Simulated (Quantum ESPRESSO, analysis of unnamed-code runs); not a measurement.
# C (Fd-3m):NV (−1), vertical and relaxed excitation energies (Quantum ESPRESSO), part 2 of 2

Aim: an excitation within one spin channel of NV in C (Fd-3m) at charge −1. Model: a cell of 64 host atoms with 1 site emptied and 1 N put on a site of the host.

Quantum ESPRESSO 7.5; Quantum ESPRESSO plane-wave DFT, PBE, GBRV 1.5 PBE potentials; Delta-SCF excited state of a defect supercell.

So far: Starting point; Relaxation of the ground state.

### 3. Relaxation with one electron moved

Level of this step: Quantum ESPRESSO plane-wave DFT, PBE, GBRV 1.5 PBE potentials; Delta-SCF by typed occupations, relaxation of all atoms (Quantum ESPRESSO).

With occupations typed band by band, the forces are those of the excited state. The program orders bands by energy in each iteration, so the occupations follow the order, not the orbital.

One spin-down electron is taken from band 126 and put into bands 127 to 128, in equal parts; the levels lie 1.83 eV apart.

Input file pw.in:

```
&CONTROL
  calculation = 'relax'
  prefix = 'pwscf'
  outdir = './tmp'
  pseudo_dir = './pseudo'
  tprnfor = .true.
  disk_io = 'low'
  nstep = 90
  forc_conv_thr = 0.00047
  etot_conv_thr = 0.0001
/
&SYSTEM
  ibrav = 0
  nat = 63
  ntyp = 2
  ecutwfc = 45
  ecutrho = 360
  nbnd = 136
  occupations = 'from_input'
  nspin = 2
  starting_magnetization(1) = 0.125
  starting_magnetization(2) = 0.1
  tot_charge = -1
  nosym = .true.
/
&ELECTRONS
  conv_thr = 6d-08
  electron_maxstep = 140
  mixing_beta = 0.25
  startingpot = 'file'
  startingwfc = 'file'
/
&IONS
  ion_dynamics = 'bfgs'
/
ATOMIC_SPECIES
C     12.0110 c_pbe_v1.2.uspp.F.UPF
N     14.0070 n_pbe_v1.2.uspp.F.UPF
CELL_PARAMETERS angstrom
   7.1418918431    0.0000000000    0.0000000000
   0.0000000000    7.1418918431    0.0000000000
   0.0000000000    0.0000000000    7.1418918431
ATOMIC_POSITIONS crystal
C     -0.0007473580   -0.0002069060   -0.0000972721
C      0.0003811386    0.2502623469    0.2507583840
[... 13 atom lines left out ...]
N      0.3615758329    0.3621334499    0.6375587853
[... 6 atom lines left out ...]
C      0.3663770622    0.6356786988    0.3639998133
[... 14 atom lines left out ...]
C      0.6351300743    0.3669525683    0.3640051339
[... 5 atom lines left out ...]
C      0.7473715765    0.2523575214    0.4982143623
[... 13 atom lines left out ...]
C      0.7473803152    0.5014586260    0.7473302047
[... 1 atom line left out ...]
C      0.6351228626    0.6356690934    0.6327334290
[... 2 atom lines left out ...]
C      0.8757170004    0.8762606254    0.6238075096
K_POINTS gamma
OCCUPATIONS
1 1 1 1 1 1 1 1 1 1
1 1 1 1 1 1 1 1 1 1
1 1 1 1 1 1 1 1 1 1
1 1 1 1 1 1 1 1 1 1
1 1 1 1 1 1 1 1 1 1
1 1 1 1 1 1 1 1 1 1
1 1 1 1 1 1 1 1 1 1
1 1 1 1 1 1 1 1 1 1
1 1 1 1 1 1 1 1 1 1
1 1 1 1 1 1 1 1 1 1
1 1 1 1 1 1 1 1 1 1
1 1 1 1 1 1 1 1 1 1
1 1 1 1 1 1 1 1 0 0
0 0 0 0 0 0

1 1 1 1 1 1 1 1 1 1
1 1 1 1 1 1 1 1 1 1
1 1 1 1 1 1 1 1 1 1
1 1 1 1 1 1 1 1 1 1
1 1 1 1 1 1 1 1 1 1
1 1 1 1 1 1 1 1 1 1
1 1 1 1 1 1 1 1 1 1
1 1 1 1 1 1 1 1 1 1
1 1 1 1 1 1 1 1 1 1
1 1 1 1 1 1 1 1 1 1
1 1 1 1 1 1 1 1 1 1
1 1 1 1 1 1 1 1 1 1
1 1 1 1 1 0 0.5 0.5 0 0
0 0 0 0 0 0
```

Run with:

```console
$ OMP_NUM_THREADS=1 mpirun -n 4 pw.x -in pw.in > pw.out
```

Log:

```text
[shortened: banners, details of potentials and solvers, and blank lines are left out]
[banner, memory and clock lines left out]
     gamma-point specific algorithms are used
     bravais-lattice index     =            0
     lattice parameter (alat)  =      13.4962  a.u.
     unit-cell volume          =    2458.3086 (a.u.)^3
     number of atoms/cell      =           63
     number of atomic types    =            2
     number of electrons       =       254.00
     number of Kohn-Sham states=          136
     kinetic-energy cutoff     =      45.0000  Ry
     charge density cutoff     =     360.0000  Ry
     scf convergence threshold =      6.0E-08
     mixing beta               =       0.2500
     number of iterations used =            8  plain     mixing
     energy convergence thresh.=      1.0E-04
     force convergence thresh. =      4.7E-04
     Exchange-correlation= SLA  PW   PBE  PBE
                           (   1   4   3   4   0   0   0)
     nstep                     =           90
     crystal axes: (cart. coord. in units of alat)
               a(1) = (   1.000000   0.000000   0.000000 )
               a(2) = (   0.000000   1.000000   0.000000 )
               a(3) = (   0.000000   0.000000   1.000000 )
     PseudoPot. # 1 for C  read from file:
     c_pbe_v1.2.uspp.F.UPF
     Pseudo is Ultrasoft + core correction, Zval =  4.0
     PseudoPot. # 2 for N  read from file:
     n_pbe_v1.2.uspp.F.UPF
     Pseudo is Ultrasoft + core correction, Zval =  5.0
     atomic species   valence    mass     pseudopotential
     C                 4.00    12.01100     C ( 1.00)
     N                 5.00    14.00700     N ( 1.00)
     Starting magnetic structure
     atomic species   magnetization
     C               0.125
     N               0.100
     No symmetry found
     site n.     atom                  positions (alat units)
         1        C      tau(   1) = (  -0.0007474  -0.0002069  -0.0000973  )
[...]
number of k points=     1
                       cart. coord. in units 2pi/alat
        k(    1) = (   0.0000000   0.0000000   0.0000000), wk =   1.0000000
     Dense  grid:   141621 G-vectors     FFT dimensions: (  81,  81,  81)
     Smooth grid:    50189 G-vectors     FFT dimensions: (  60,  60,  60)
     Occupations read from input
      Spin-up
        1.0000   1.0000   1.0000   1.0000   1.0000   1.0000   1.0000   1.0000
[...]
Spin-down
        1.0000   1.0000   1.0000   1.0000   1.0000   1.0000   1.0000   1.0000
[...]
Generating pointlists ...
     new r_m :   0.0850 (alat units)  1.1473 (a.u.) for type    1
     new r_m :   0.0850 (alat units)  1.1473 (a.u.) for type    2
     The initial density is read from file :
     ./tmp/pwscf.save/charge-density
[...]
-8.6850  -7.3405  -6.2796  -6.2796  -6.1298  -6.1298  -5.8907  -5.0610
[...]
k = 0.0000 0.0000 0.0000 (  6267 PWs)   bands (ev):
    -8.6337  -7.2462  -6.2587  -6.2586  -6.0969  -6.0968  -5.8547  -5.0117
[...]
highest occupied, lowest unoccupied level (ev):    15.1294   14.1365
!    total energy              =    -729.93847500 Ry
     estimated scf accuracy    <       0.00000005 Ry
[...]
total magnetization       =     2.00 Bohr mag/cell
     absolute magnetization    =     2.20 Bohr mag/cell
     convergence has been achieved in  11 iterations
     Forces acting on atoms (cartesian axes, Ry/au):
     atom    1 type  1   force =     0.00142907    0.00149094   -0.00159482
[...]
Total force =     0.118929     Total SCF correction =     0.000539
[...]
number of scf cycles    =   1
     number of bfgs steps    =   0
     energy             new  =    -729.9384750022 Ry
     new trust radius        =       0.0460306329 bohr
[...]
ATOMIC_POSITIONS (crystal)
C               -0.0006414714       -0.0000964352       -0.0002154401
[...]
Self-consistent Calculation
[...]
k = 0.0000 0.0000 0.0000 (  6267 PWs)   bands (ev):
[...]
k = 0.0000 0.0000 0.0000 (  6267 PWs)   bands (ev):
[...]
highest occupied, lowest unoccupied level (ev):    15.0498   14.3075
!    total energy              =    -729.94814255 Ry
[...]
convergence has been achieved in   8 iterations
     Forces acting on atoms (cartesian axes, Ry/au):
[...]
Total force =     0.004221     Total SCF correction =     0.000052
[...]
number of scf cycles    =   6
     number of bfgs steps    =   5
     energy             old  =    -729.9480437387 Ry
     energy             new  =    -729.9481425466 Ry
     CASE: energy            _new < energy            _old
     new trust radius        =       0.0018374117 bohr
[...]
ATOMIC_POSITIONS (crystal)
[...]
Self-consistent Calculation
[...]
k = 0.0000 0.0000 0.0000 (  6267 PWs)   bands (ev):
    -8.6420  -7.2478  -6.2908  -6.2908  -6.1490  -6.1490  -5.8920  -5.0406
[...]
k = 0.0000 0.0000 0.0000 (  6267 PWs)   bands (ev):
    -8.5960  -7.1556  -6.2686  -6.2686  -6.1130  -6.1130  -5.8558  -4.9905
[...]
highest occupied, lowest unoccupied level (ev):    15.0503   14.3070
!    total energy              =    -729.94815995 Ry
[...]
convergence has been achieved in   7 iterations
     Forces acting on atoms (cartesian axes, Ry/au):
     atom    1 type  1   force =    -0.00019032   -0.00019099    0.00019073
[...]
Total force =     0.002360     Total SCF correction =     0.000031
[...]
bfgs converged in   7 scf cycles and   6 bfgs steps
[...]
End of BFGS Geometry Optimization
     Final energy             =    -729.9481599538 Ry
[...]
ATOMIC_POSITIONS (crystal)
C               -0.0009513140       -0.0004058484        0.0000862026
```

The steps of the relaxation:

| step | energy less that of the first step (eV) |
| --- | --- |
| 0 | 0.0000 |
| 1 | -0.0859 |
| 2 | -0.1137 |
| 3 | -0.1275 |
| 4 | -0.1302 |
| 5 | -0.1315 |
| 6 | -0.1318 |

The atoms that moved most (Å):

| atom | dx | dy | dz | length |
| --- | --- | --- | --- | --- |
| C38 | 0.015 | -0.042 | -0.015 | 0.048 |
| C60 | 0.015 | 0.015 | 0.042 | 0.048 |
| C23 | -0.042 | 0.015 | -0.015 | 0.047 |
| N16 | 0.021 | 0.021 | -0.021 | 0.037 |
| C27 | 0.010 | 0.017 | -0.010 | 0.022 |
| C42 | 0.017 | 0.010 | -0.010 | 0.022 |
| C12 | 0.010 | 0.010 | -0.017 | 0.022 |
| C34 | 0.009 | -0.010 | -0.008 | 0.016 |

From the first step to the last the energy fell by 0.132 eV, and the largest move was 0.048 Å (C38 and 2 other atoms alike).

### 4. Single points along the line

The straight line between the two minima reduces the change of structure to one coordinate; points past both ends test how harmonic the wells are.

R(λ) = R₀ + λ (R₁ − R₀), centre of mass held: λ = 0 is the minimum of the ground state, λ = 1 that of the excited state. One of the runs, excited state at λ = 0:

pw.in, as its differences from that of step 3:

```diff
@@ -1,3 +1,3 @@
 &CONTROL
-  calculation = 'relax'
+  calculation = 'scf'
   prefix = 'pwscf'
@@ -7,5 +7,2 @@
   disk_io = 'low'
-  nstep = 90
-  forc_conv_thr = 0.00047
-  etot_conv_thr = 0.0001
 /
@@ -31,5 +28,2 @@
   startingwfc = 'file'
-/
-&IONS
-  ion_dynamics = 'bfgs'
 /
```

Log:

```text
[shortened: banners, details of potentials and solvers, and blank lines are left out]
[banner, memory and clock lines left out]
     gamma-point specific algorithms are used
     bravais-lattice index     =            0
     lattice parameter (alat)  =      13.4962  a.u.
     unit-cell volume          =    2458.3086 (a.u.)^3
     number of atoms/cell      =           63
     number of atomic types    =            2
     number of electrons       =       254.00
     number of Kohn-Sham states=          136
     kinetic-energy cutoff     =      45.0000  Ry
     charge density cutoff     =     360.0000  Ry
     scf convergence threshold =      6.0E-08
     mixing beta               =       0.2500
     number of iterations used =            8  plain     mixing
     Exchange-correlation= SLA  PW   PBE  PBE
                           (   1   4   3   4   0   0   0)
     crystal axes: (cart. coord. in units of alat)
               a(1) = (   1.000000   0.000000   0.000000 )
[...]
total energy              =    -729.92072526 Ry
     estimated scf accuracy    <       0.52569826 Ry
     total magnetization       =     2.00 Bohr mag/cell
[...]
iteration # 11     ecut=    45.00 Ry     beta= 0.25
[...]
k = 0.0000 0.0000 0.0000 (  6267 PWs)   bands (ev):
    -8.6850  -7.3406  -6.2796  -6.2796  -6.1299  -6.1298  -5.8908  -5.0610
[...]
k = 0.0000 0.0000 0.0000 (  6267 PWs)   bands (ev):
    -8.6337  -7.2460  -6.2587  -6.2586  -6.0969  -6.0968  -5.8548  -5.0117
[...]
highest occupied, lowest unoccupied level (ev):    15.1300   14.1360
!    total energy              =    -729.93847502 Ry
     estimated scf accuracy    <       0.00000005 Ry
[...]
total magnetization       =     2.00 Bohr mag/cell
     absolute magnetization    =     2.20 Bohr mag/cell
     convergence has been achieved in  11 iterations
     Forces acting on atoms (cartesian axes, Ry/au):
     atom    1 type  1   force =     0.00142993    0.00149197   -0.00159580
[...]
Total force =     0.118972     Total SCF correction =     0.000509
```

Energies over each state's relaxed minimum (eV):

| λ | Q (amu½ Å) | excited state | ground state |
| --- | --- | --- | --- |
| -0.4 | -0.161 | 0.2592 | 0.0185 |
| 0 | 0.000 | 0.1318 | 0.0000 |
| 0.5 | 0.201 | 0.0326 | 0.0309 |
| 1 | 0.403 | 0.0000 | 0.1216 |
| 1.4 | 0.564 | 0.0217 | 0.2368 |

### 5. Configuration-coordinate diagram

Each curve is fitted by a parabola E = ½ Ω² Q² through its minimum; S = relaxation energy / ħΩ.

ΔQ = 0.403 amu½ Å, ΔR = 0.115 Å, modal mass 12.2 amu.

| state | ħΩ (meV) | relaxation energy (eV) | S | largest miss (meV) |
| --- | --- | --- | --- | --- |
| excited state | 82.5 | 0.132 | 1.60 | 0.5 |
| ground state | 78.9 | 0.122 | 1.54 | 0.9 |

### 6. What came out

| Quantity | Value |
| --- | --- |
| relaxed excitation energy (PBE) | 1.75 eV |
| vertical energy up | 1.88 eV |
| vertical energy down | 1.63 eV |
| ΔQ | 0.40 amu½ Å |
| Huang–Rhys factor on the line (ground state) | 1.5 |
| zero-phonon line (PBE), computed and measured | 1.747 and 1.945 eV |

In words: The relaxed excitation costs 1.75 eV, with vertical energies of 1.88 eV up and 1.63 eV down. From the minimum of the ground state to that of the excited state the largest moves are 0.04 to 0.05 Å, by 3 C and 1 N atoms, 1.7 Å from the defect's centre. The vertical energy up is 0.05 eV above the difference of the two Kohn–Sham levels. Both levels gather near the centre or stand apart from the bands in the table of levels, so this is read as a transition between defect levels. The occupation is shared over close levels; a relaxation onto one of them, such as a Jahn–Teller distortion, wasn't tried, so ΔQ and S leave it out. Against the measured 1.945 eV (arxiv:1807.08889), the computed zero-phonon line (PBE) is 1.747 eV: 0.198 eV too low (10 %). No dipole was computed. Other multiplets of this configuration, such as singlets, are out of reach. Limits: one start from small random displacements, which can miss a deeper distorted minimum; one cell of 63 atoms at the zone centre, images 7.1 Å apart; that one point can miss the host's band edges, so a level near an edge may be bound by the sampling alone; PBE makes the gap too small and tends to spread out bound carriers.

[Logs are printed without paths, hosts, clocks, repeated set-up lines and the standing remarks that a program may print on its own settings, such as how far it seeks lower states.]

[Hosts, paths, dates, database ids (printed as entryN), source tags and the programs' standing remarks are cut or masked in the printed files.]
